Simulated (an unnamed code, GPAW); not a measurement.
# SnSeO (model structure): what the settings do to the optical spectrum

Aim: to see which settings the spectrum of SnSeO (model structure) depends on. The cell was made here by substitution or stacking, whether or not such a phase is known. The cell is first relaxed with the unnamed code.

Calculated with GPAW 26.7.0; DFT, revPBE, plane-wave PAW (GPAW data sets), scalar-relativistic, RPA, optical limit.

### Step 1. The starting structure

The cell holds 3 atoms: 1 Sn, 1 Se and 1 O. Its edges and angles: a = 3.398 Å, b = 3.398 Å, c = 29.285 Å, α = 90.0°, β = 90.0°, γ = 120.0°. All S replaced by O in a single layer of SnSeS. Vacuum lies along c. The height across the vacuum is the one that the program set for its solve, not the one typed.

### Step 2. Relaxation

The structure was built or cut out here, so it is relaxed before any spectrum is computed.

This step: DFT, revPBE, plane-wave PAW, default files, scalar-relativistic, relaxation (unnamed code).

File input.yaml:

```yaml
crystal:
  lattice:
    - [3.3976117298, 2.9e-09, 0.0]
    - [-1.6988058674, 2.9424180687, 0.0]
    - [0.0, 0.0, 19.0352208]
  atoms:
    - { symbol: Sn, position: [0.3333333333, 0.6666666667, 0.49653545] }
    - { symbol: Se, position: [0.0, 0.0, 0.57203853] }
    - { symbol: O, position: [0.6666666667, 0.3333333333, 0.42796147] }
  periodic: [true, true, false]
kpoints:
  mp_grid: { grid: [8, 8, 1] }
scf:
  occupations: { method: fermi_dirac, width: 0.05 }
hamiltonian:
  xc: revpbe
output:
  forces: true
  stress: true
relax:
  f_tol: 0.02
  max_steps: 50
  cell: {}
```

Command:

```sh
$ dft run input.yaml --threads 1 --pin off --max-ram 4096MiB --backend cpu --events-out ev --progress --plain --runs-dir out
```

Numbers of over 12 decimals in the logs are rounded to 6 here.

The program printed:

```text
[...]
F+E_penalty+E_count = -12071.88148981 eV   max|allowed force component| = 1.235e-3 eV/Å   (the final SCF, on the basis selected at the relaxed cell)
  cell:  # Å, volume = 323.1772 Å³
    - [3.569701, 3.0399254242955685e-9, 0]
    - [-1.784851, 3.091452, 0]
    - [0, 0, 29.285077]
  atoms:
    - { symbol: Sn, position: [0.333333, 0.666667, 0.315462] }
    - { symbol: Se, position: [-4.2700659873739274e-19, 4.2700659873739563e-19, 0.373162] }
    - { symbol: O, position: [0.666667, 0.333333, 0.284120] }
[key lines of the parts left out:]
SCF converged after 8 iterations
Free energy (F): -12071.881490 eV
Fermi energy:    -5.361289 eV
P = ½ c Tr σ = -0.0066 N/m
```

The job ended after 50 s (1 thread of Arm Neoverse V1, shared host; peak memory 0.47 GiB).

With the open boundary the program solves in a cell lengthened to 29.3 Å along the normal; volumes below are of that cell.

The steps of the relaxation:

| step | energy less that of the first step (eV) | largest force component (eV/Å) | volume (Å³) |
| --- | --- | --- | --- |
| 1 | 0.0000 | 7.2039 | 292.77 |
| 2 | -1.1238 | 0.4768 | 296.98 |
| 3 | -1.2326 | 0.4290 | 320.16 |
| 4 | -1.2420 | 0.1556 | 321.52 |
| 5 | -1.2431 | 0.0291 | 321.71 |
| 6 | -1.2432 | 0.0007 | 321.75 |
| 7* | -1.2578 | 0.0020 | 321.75 |
| 8 | -1.2577 | 0.0010 | 323.18 |
| 9* | -1.2581 | 0.0012 | 323.18 |

Relaxation steps marked * repeat the geometry before them on a plane-wave basis chosen anew for their cell, so energy and pressure can jump there.

Forces are held to the 6 operations that the run works with; a distortion that breaks them can't arise in this run.

| cell as run | before | after | change |
| --- | --- | --- | --- |
| a (Å) | 3.398 | 3.570 | +5.1 % |
| b (Å) | 3.398 | 3.570 | +5.1 % |

The atoms that moved most (Å, along periodic axes as changes of fractional coordinates times the final cell, across vacuum about the mean position):

| atom | dx | dy | dz | length |
| --- | --- | --- | --- | --- |
| Sn1 | 0.000 | 0.000 | -0.213 | 0.213 |
| O3 | 0.000 | 0.000 | 0.174 | 0.174 |
| Se2 | 0.000 | 0.000 | 0.039 | 0.039 |

The relaxed structure:

```cif
data_structure
_symmetry_space_group_name_H-M 'P 1'
_symmetry_Int_Tables_number 1
_cell_length_a 3.5697
_cell_length_b 3.5697
_cell_length_c 29.2851
_cell_angle_alpha 90.000
_cell_angle_beta 90.000
_cell_angle_gamma 120.000
_cell_volume 323.18
loop_
_atom_site_label
_atom_site_type_symbol
_atom_site_fract_x
_atom_site_fract_y
_atom_site_fract_z
_atom_site_occupancy
Sn1 Sn 0.33333 0.66667 0.31546 1
Se2 Se 0.00000 0.00000 0.37316 1
O3 O 0.66667 0.33333 0.28412 1
```

The relaxation ends with a largest force component of 0.0012 eV/Å.

### Step 3. Ground state

First the ground state: is it a metal or has it a gap?

This step: DFT, revPBE, plane-wave PAW (GPAW data sets), scalar-relativistic, ground state (GPAW 26.7.0).

The cell differs from the one that the last finished run ended in (c 29.285 → 19.035 Å).

File gs.py:

```python
from ase import Atoms
from ase.dft.bandgap import bandgap
from gpaw import GPAW, PW, FermiDirac

atoms = Atoms(['Sn', 'Se', 'O'],
              cell=[[3.569701255028, 0.000000003059, 0.000000000000],
                    [-1.784850630163, 3.091451969246, 0.000000000000],
                    [0.000000000000, 0.000000000000, 19.035220800000]],
              scaled_positions=[[0.333333333333, 0.666666666667, 0.479724673700],
                                [1.000000000000, 0.000000000000, 0.568494436200],
                                [0.666666666667, 0.333333333333, 0.431505563800]],
              pbc=[True, True, False])
atoms.calc = GPAW(mode=PW(500), xc='revPBE', kpts={'size': (7, 7, 1), 'gamma': True},
                  occupations=FermiDirac(0.05), maxiter=150, txt='gs.txt')
print('energy (eV)', atoms.get_potential_energy())
print('Fermi level (eV)', atoms.calc.get_fermi_level())
print('valence electrons', atoms.calc.get_number_of_electrons())
print('gap (eV)', bandgap(atoms.calc, output=None)[0])
print('direct gap (eV)', bandgap(atoms.calc, direct=True, output=None)[0])
atoms.calc.write('gs.gpw')
```

Command:

```sh
$ OMP_NUM_THREADS=1 python gs.py
```

The program printed:

```text
__  _  _
 | _ |_)|_||  |
 |__||  | ||/\| - 26.7.0

Versions:
  Python: 3.12.14
  ASE:    3.29.0
  Numpy:  2.5.5
  Scipy:  1.18.1
  Libxc:  7.0.0

Input parameters:
  mode=PW(ecut=500.0),
  kpts=MonkhorstPack(size=(7, 7, 1), gamma=True),
  maxiter=150,
  occupations=Occupations(name='fermi-dirac', width=0.05, fixmagmom=False),
  xc=XC(name='revPBE')

Diagonalizing LCAO Hamiltonian
Converting LCAO to pw mode

[...]
|          0 |       -24.220 |     2.000 |
|        ... |               |           |
|          6 |       -15.853 |     2.000 |
|          7 |        -8.339 |     2.000 |
[...]
|         15 |         2.669 |     0.000 |
|         16 |         2.848 |     0.000 |

No gap
No difference between direct/indirect transitions
vacuum-level: 3.167  # V

--- standard output ---
energy (eV) -13.412495
Fermi level (eV) -2.209780
valence electrons 26.0
gap (eV) 0.0
direct gap (eV) 0.0
[key lines of the parts left out:]
Converged in 11 steps
Free energy:     -13.414357
dipole moment: (-9.469138, -9.696060, 0.030591)  # |e|*Ang
```

Numbers from this step:

* energy: -13.41 eV
* Fermi energy: -2.210 eV
* electrons: 26

There are states at the Fermi level within the smearing, so the occupations stay smeared and the carriers get a Drude term.

### Step 4. Bands for the response

At the fixed density, many empty bands are solved on the mesh of the response, since the spectrum sums over them.

This step: DFT, revPBE, plane-wave PAW (GPAW data sets), scalar-relativistic, bands at fixed density (GPAW 26.7.0).

File nscf.py:

```python
from ase.dft.bandgap import bandgap
from gpaw import GPAW, FermiDirac

calc = GPAW('gs.gpw').fixed_density(kpts={'size': (30, 30, 1), 'gamma': True}, nbands=55, convergence={'bands': 49},
                                    occupations=FermiDirac(0.05), txt='nscf.txt')
print('gap (eV)', bandgap(calc, output=None)[0])
print('direct gap (eV)', bandgap(calc, direct=True, output=None)[0])
print('top band over the Fermi level (eV)', min(calc.get_eigenvalues(kpt=k)[48] for k in range(len(calc.get_ibz_k_points()))) - calc.get_fermi_level())
calc.write('full.gpw', mode='all')
```

Command:

```sh
$ OMP_NUM_THREADS=1 python nscf.py
```

The program printed:

```text
Diagonalizing LCAO Hamiltonian
Converting LCAO to pw mode
convergence criteria:
- Maximum integral of absolute [eigenst]ate change: 4e-08 eV^2 / valence electron
maximum number of iterations: 150

SCF iterations
|iter     |      energy | eigst |  dens |
|iter:   1||             | +3.55 |       |
|iter:   2||             | +2.14 |       |
|iter:   3||             | +1.22 |       |
[...]
|iter:  14||             | -6.84 |       |
|iter:  15||             | -7.37 |       |
|iter:  16||             | -7.86c|       |
SCF steps: 16
  __  _  _
 | _ |_)|_||  |
 |__||  | ||/\| - 26.7.0

Versions:
  Python: 3.12.14
  ASE:    3.29.0
  Numpy:  2.5.5
  Scipy:  1.18.1
  Libxc:  7.0.0

Input parameters:
  mode=PW(ecut=500.0),
  convergence={'bands': 49},
  gpts=array([ 20,  20, 100]),
  kpts=MonkhorstPack(size=(30, 30, 1), gamma=True),
  maxiter=150,
  nbands=55,
  occupations=Occupations(name='fermi-dirac', width=0.05, fixmagmom=False),
  parallel={},
  xc=XC(name='revPBE')

--- standard output ---
gap (eV) 0.0
direct gap (eV) 0.0
top band over the Fermi level (eV) 18.900917
```

### Step 5. Dielectric function, RPA

Transitions between filled and empty bands, summed over the zone, give the optical response, so mesh, band count and broadening shape it.

The induced potential is part of this response.

This step: DFT, revPBE, plane-wave PAW (GPAW data sets), scalar-relativistic, RPA, optical limit (GPAW 26.7.0).

File df.py:

```python
from gpaw.response.df import DielectricFunction

df = DielectricFunction('full.gpw', frequencies={'type': 'nonlinear', 'domega0': 0.03, 'omega2': 8},
                        ecut=50,
                        eta=0.05,
                        nbands=49,
                        truncation='2D',
                        rate=0.03,
                        txt='df.txt')
for direction in ['x', 'z']:
    df.get_polarizability(xc='RPA', direction=direction, filename=f'df_{direction}.csv')
```

Command:

```sh
$ OMP_NUM_THREADS=1 python df.py
```

The program printed:

```text
Using integrator: PointIntegrator
NonLinearFrequencyDescriptor(from 0.000 to 43.235 eV, 446 points)
Nonperiodic BCs:  [False False  True]
Using integrator: PointIntegrator
NonLinearFrequencyDescriptor(from 0.000 to 43.235 eV, 446 points)
Nonperiodic BCs:  [False False  True]
Using integrator: PointIntegrator

Calculating chi0 body with:
    Ground state adapter containing:
    Number of spins: 1
    Number of kpoints: 900
    Number of irreducible kpoints: 91
    Number of completely occupied states: 11
    Number of partially occupied states: 14

[...]
Integral kind: spectral function wings

Calculating drude chi0 with:
    Number of frequency points:446
    Plasma frequency decay rate: 0.03 eV

    Ground state adapter containing:
    Number of spins: 1
    Number of kpoints: 900
    Number of irreducible kpoints: 91
    Number of completely occupied states: 11
    Number of partially occupied states: 14

Symmetries of q_c:
    Direct symmetries (Uq -> q): 6
    Indirect symmetries (TUq -> q): 6
In total 12 allowed symmetries.

91 groups of equivalent kpoints. 89.888889% reduction.

Integral kind: intraband
Plasma frequency:
[[0.57-0.j 0.  +0.j 0.  -0.j]
 [0.  +0.j 0.57-0.j 0.  +0.j]
 [0.  -0.j 0.  +0.j 0.01+0.j]]
```

The absorbance of the free sheet, E ∥ x has structure finer than the step of the table below, so its rows give means over 0.5 eV, whole bins alone (the curve runs from 0.305 to 15.0 eV). Peaks (eV: height): 4.33: 14.4, 5.08: 16.4, 6.44: 14.2, 8.03: 8.68, 8.70: 8.30, 10.66: 9.40.

Sum at mesh points, not converged in k. Absorbance of the free sheet, E ∥ x against photon energy; means over each step:

| photon energy (eV) | absorbance of the free sheet, E ∥ x (%) |
| --- | --- |
| 1.0 | 0.521 |
| 1.5 | 0.816 |
| 2.0 | 1.47 |
| 2.5 | 1.89 |
| 3.0 | 3.00 |
| 3.5 | 2.76 |
| 4.0 | 7.11 |
| 4.5 | 12.8 |
| 5.0 | 14.0 |
| 5.5 | 10.2 |
| 6.0 | 9.99 |
| 6.5 | 12.3 |
| 7.0 | 10.1 |
| 7.5 | 8.56 |
| 8.0 | 7.75 |
| 8.5 | 7.07 |
| 9.0 | 7.70 |
| 9.5 | 6.03 |
| 10.0 | 5.98 |
| 10.5 | 8.12 |
| 11.0 | 6.02 |
| 11.5 | 4.84 |
| 12.0 | 5.22 |
| 12.5 | 4.18 |
| 13.0 | 4.11 |
| 13.5 | 4.32 |
| 14.0 | 4.33 |
| 14.5 | 3.77 |

### Step 6. Broadening, 0.02 eV

The broadening is typed; it stands in for lifetimes and for the finite mesh, and it sets peak heights.

Changes to df.py since step 5:

```diff
@@ -4,3 +4,3 @@
                         ecut=50,
-                        eta=0.05,
+                        eta=0.02,
                         nbands=49,
@@ -9,3 +9,3 @@
                         txt='df.txt')
-for direction in ['x', 'z']:
+for direction in ['x']:
     df.get_polarizability(xc='RPA', direction=direction, filename=f'df_{direction}.csv')
```

Command:

```sh
$ OMP_NUM_THREADS=1 python df.py
```

The program printed:

```text
Using integrator: PointIntegrator
NonLinearFrequencyDescriptor(from 0.000 to 43.235 eV, 446 points)
Nonperiodic BCs:  [False False  True]
Using integrator: PointIntegrator
NonLinearFrequencyDescriptor(from 0.000 to 43.235 eV, 446 points)
Nonperiodic BCs:  [False False  True]
Using integrator: PointIntegrator

Calculating chi0 body with:
    Ground state adapter containing:
    Number of spins: 1
    Number of kpoints: 900
    Number of irreducible kpoints: 91
    Number of completely occupied states: 11
    Number of partially occupied states: 14

[...]
Integral kind: spectral function wings

Calculating drude chi0 with:
    Number of frequency points:446
    Plasma frequency decay rate: 0.03 eV

    Ground state adapter containing:
    Number of spins: 1
    Number of kpoints: 900
    Number of irreducible kpoints: 91
    Number of completely occupied states: 11
    Number of partially occupied states: 14

Symmetries of q_c:
    Direct symmetries (Uq -> q): 6
    Indirect symmetries (TUq -> q): 6
In total 12 allowed symmetries.

91 groups of equivalent kpoints. 89.888889% reduction.

Integral kind: intraband
Plasma frequency:
[[0.57-0.j 0.  +0.j 0.  -0.j]
 [0.  +0.j 0.57-0.j 0.  +0.j]
 [0.  -0.j 0.  +0.j 0.01+0.j]]
```

The absorbance of the free sheet has structure finer than the step of the table below, so its rows give means over 0.25 eV, whole bins alone (the curve runs from 0.305 to 15.0 eV). Peaks (eV: height): base run 4.334: 14.4, 5.077: 16.4, 6.441: 14.2, 8.026: 8.68, 8.704: 8.30, 10.663: 9.40; broadening, 0.02 eV 4.334: 15.9, 4.700: 13.5, 5.125: 18.1, 5.416: 14.0, 5.867: 11.7, 6.441: 16.0, 7.097: 11.4.

The runs together. The absorbance of the free sheet by photon energy; means over each step:

| photon energy (eV) | base run (%) | broadening, 0.02 eV (%) |
| --- | --- | --- |
| 0.50 | 1.22 | 1.22 |
| 0.75 | 0.674 | 0.633 |
| 1.00 | 0.466 | 0.381 |
| 1.25 | 0.403 | 0.355 |
| 1.50 | 0.629 | 0.537 |
| 1.75 | 1.82 | 1.99 |
| 2.00 | 1.44 | 1.42 |
| 2.25 | 1.06 | 0.903 |
| 2.50 | 1.97 | 1.99 |
| 2.75 | 2.55 | 2.57 |
| 3.00 | 3.20 | 3.31 |
| 3.25 | 2.73 | 2.64 |
| 3.50 | 2.58 | 2.36 |
| 3.75 | 3.91 | 3.80 |
| 4.00 | 6.49 | 6.22 |
| 4.25 | 12.5 | 13.1 |
| 4.50 | 13.0 | 13.2 |
| 4.75 | 11.2 | 10.7 |
| 5.00 | 15.3 | 16.2 |
| 5.25 | 13.0 | 12.9 |
| 5.50 | 9.93 | 9.75 |
| 5.75 | 9.30 | 9.24 |
| 6.00 | 9.88 | 9.79 |
| 6.25 | 11.4 | 11.3 |
| 6.50 | 13.0 | 13.4 |
| 6.75 | 10.4 | 10.3 |
| 7.00 | 10.2 | 10.4 |
| 7.25 | 9.56 | 9.58 |
| 7.50 | 8.84 | 8.92 |
| 7.75 | 7.40 | 7.08 |
| 8.00 | 8.26 | 8.46 |
| 8.25 | 6.80 | 6.58 |
| 8.50 | 6.96 | 6.85 |
| 8.75 | 8.04 | 8.16 |
| 9.00 | 7.88 | 8.00 |
| 9.25 | 6.76 | 6.69 |
| 9.50 | 6.10 | 6.06 |
| 9.75 | 5.49 | 5.30 |
| 10.00 | 6.00 | 5.95 |
| 10.25 | 6.62 | 6.54 |
| 10.50 | 8.42 | 8.67 |
| 10.75 | 7.83 | 7.96 |
| 11.00 | 5.98 | 5.93 |
| 11.25 | 5.20 | 5.09 |
| 11.50 | 4.83 | 4.76 |
| 11.75 | 4.74 | 4.62 |
| 12.00 | 5.45 | 5.57 |
| 12.25 | 4.80 | 4.78 |
| 12.50 | 4.22 | 4.19 |
| 12.75 | 3.76 | 3.63 |
| 13.00 | 4.09 | 4.05 |
| 13.25 | 4.58 | 4.64 |
| 13.50 | 4.34 | 4.35 |
| 13.75 | 3.98 | 3.87 |
| 14.00 | 4.56 | 4.69 |
| 14.25 | 4.02 | 3.99 |
| 14.50 | 3.75 | 3.72 |
| 14.75 | 3.53 | 3.55 |

[end of part 1 of 2]

[Machine, clock and banner lines and Python warnings are left out of the logs.]

[Logs are printed without paths, hosts, clocks, repeated set-up lines and the standing remarks that a program may print on its own settings, such as how far it seeks lower states.]

[Hosts, paths, dates, database ids (printed as entryN), source tags and the programs' standing remarks are cut or masked in the printed files.]
